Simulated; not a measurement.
All by the program, LDA, independent particles, without spin-orbit coupling, without spin polarisation; meshes and broadenings differ.

Problem. Order these by static polarisability along x, highest first.
A. MoSeS sheet (P3m1), 3.1 Å² an atom
B. SnSeS sheet (P3m1), 4.1 Å² an atom
C. TeWSe sheet (P3m1), 3.4 Å² an atom
D. WSeS sheet (P3m1), 3.1 Å² an atom

Solution. C (9.20 Å), A (8.11 Å), D (7.32 Å), B (4.94 Å).

For reference: WSeS sheet, least direct gap 1.68 eV, static polarisability 7.32 Å, strongest peak along the first axis at 3.06 eV; SnSeS sheet, least direct gap 1.23 eV, static polarisability 4.94 Å, strongest peak along the first axis at 4.54 eV; MoSeS sheet, least direct gap 1.57 eV, static polarisability 8.11 Å, strongest peak along the first axis at 2.91 eV; TeWSe sheet, least direct gap 1.33 eV, static polarisability 9.20 Å, strongest peak along the first axis at 3.72 eV.

Note: cells built here by substitution need not match a known phase.

Wall times in the study that this comes from, which may hold more runs than are used here (3 atoms, cutoff 420 eV), on shared hosts:

| run | level | formula | k-mesh | dense mesh | hardware | wall time |
| --- | --- | --- | --- | --- | --- | --- |
| cell relaxation | PBE | WSeS | 9×9×1 | – | 4 threads of Arm Neoverse V2 | 11 s |
| SCF and bands | PBE | WSeS | 9×9×1 | – | 4 threads of Arm Neoverse V2 | 7.5 s |
| SCF and optical response | LDA | WSeS | 9×9×1 | 18×18×1 | 4 threads of Arm Neoverse V2 | 60 s |
| cell relaxation | PBE | SnSeS | 8×8×1 | – | 4 threads of AMD EPYC 9R45 (Zen 5) | 7.7 s |
| SCF and bands | PBE | SnSeS | 8×8×1 | – | 4 threads of AMD EPYC 9R45 (Zen 5) | 4.5 s |
| SCF and optical response | LDA | SnSeS | 8×8×1 | 15×15×1 | 4 threads of AMD EPYC 9R45 (Zen 5) | 20 s |
| cell relaxation | PBE | MoSeS | 9×9×1 | – | 4 threads of Intel Xeon Platinum 8259CL at 2.50GHz (Skylake/Cascade Lake) | 18 s |
| SCF and bands | PBE | MoSeS | 9×9×1 | – | 4 threads of Intel Xeon Platinum 8259CL at 2.50GHz (Skylake/Cascade Lake) | 10 s |
| SCF and optical response | LDA | MoSeS | 9×9×1 | 18×18×1 | 4 threads of Intel Xeon Platinum 8259CL at 2.50GHz (Skylake/Cascade Lake) | 40 s |
| cell relaxation | PBE | TeWSe | 9×9×1 | – | 4 threads of AMD EPYC 9R14 (Zen 4) | 12 s |
| SCF and bands | PBE | TeWSe | 9×9×1 | – | 4 threads of AMD EPYC 9R14 (Zen 4) | 5.7 s |
| SCF and optical response | LDA | TeWSe | 9×9×1 | 18×18×1 | 4 threads of AMD EPYC 9R14 (Zen 4) | 74 s |
